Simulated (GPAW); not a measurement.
An input for GPAW 26.7.0 (Bi2Te2Se (R-3m)):

```python
import json
import numpy as np
from gpaw.mpi import world
from ase import Atoms
from gpaw import GPAW, PW, FermiDirac

atoms = Atoms(['Bi', 'Bi', 'Te', 'Te', 'Se'],
    cell=[[2.1609687617, 1.2476358963, 10.5855712543],
      [-2.1609687617, 1.2476358963, 10.5855712543],
      [0.0000000000, -2.4952717926, 10.5855712543]],
    scaled_positions=[[0.6082787600, 0.6082787600, 0.6082787600],
      [0.3917212400, 0.3917212400, 0.3917212400],
      [0.2195951300, 0.2195951300, 0.2195951300],
      [0.7804048700, 0.7804048700, 0.7804048700],
      [0.0000000000, 0.0000000000, 0.0000000000]],
    pbc=(True, True, True))
calc = GPAW(mode=PW(450),
    xc='LDA',
    kpts={'size': (6, 6, 6), 'gamma': True},
    occupations=FermiDirac(0.001),
    nbands=-8,
    convergence={'density': 1e-6, 'bands': -3},
    maxiter=100,
    txt='gs.txt')
atoms.calc = calc
res = {'energy': atoms.get_potential_energy()}
kpts = calc.get_ibz_k_points()
res['kpts'] = kpts
res['eigenvalues'] = [calc.get_eigenvalues(kpt=k) for k in range(len(kpts))]
res['n_electrons'] = calc.get_number_of_electrons()
calc.write('gs.gpw')

if world.rank == 0:
    with open('result.json', 'w') as f:
        json.dump(res, f, default=lambda x: x.tolist())
```

```sh
mpirun -n 8 gpaw python run.py
```

Question: How long will it take on 8 MPI ranks of Intel Xeon 6975P-C (Granite Rapids), shared host, and how much memory?

It took 24 s; on shared hardware allow 12 s to 49 s. Peak host memory was 3.4 GiB.

[Paths, hosts, dates, memory and timing lines, banners, echoed tables and standing remarks are left out of the program output.]

[Logs are printed without paths, hosts, clocks, repeated set-up lines and the standing remarks that a program may print on its own settings, such as how far it seeks lower states.]

[Runs of the session that timed out or met a known fault of the program may be left out.]

[Hosts, paths, dates, database ids (printed as entryN), source tags and the programs' standing remarks are cut or masked in the printed files.]
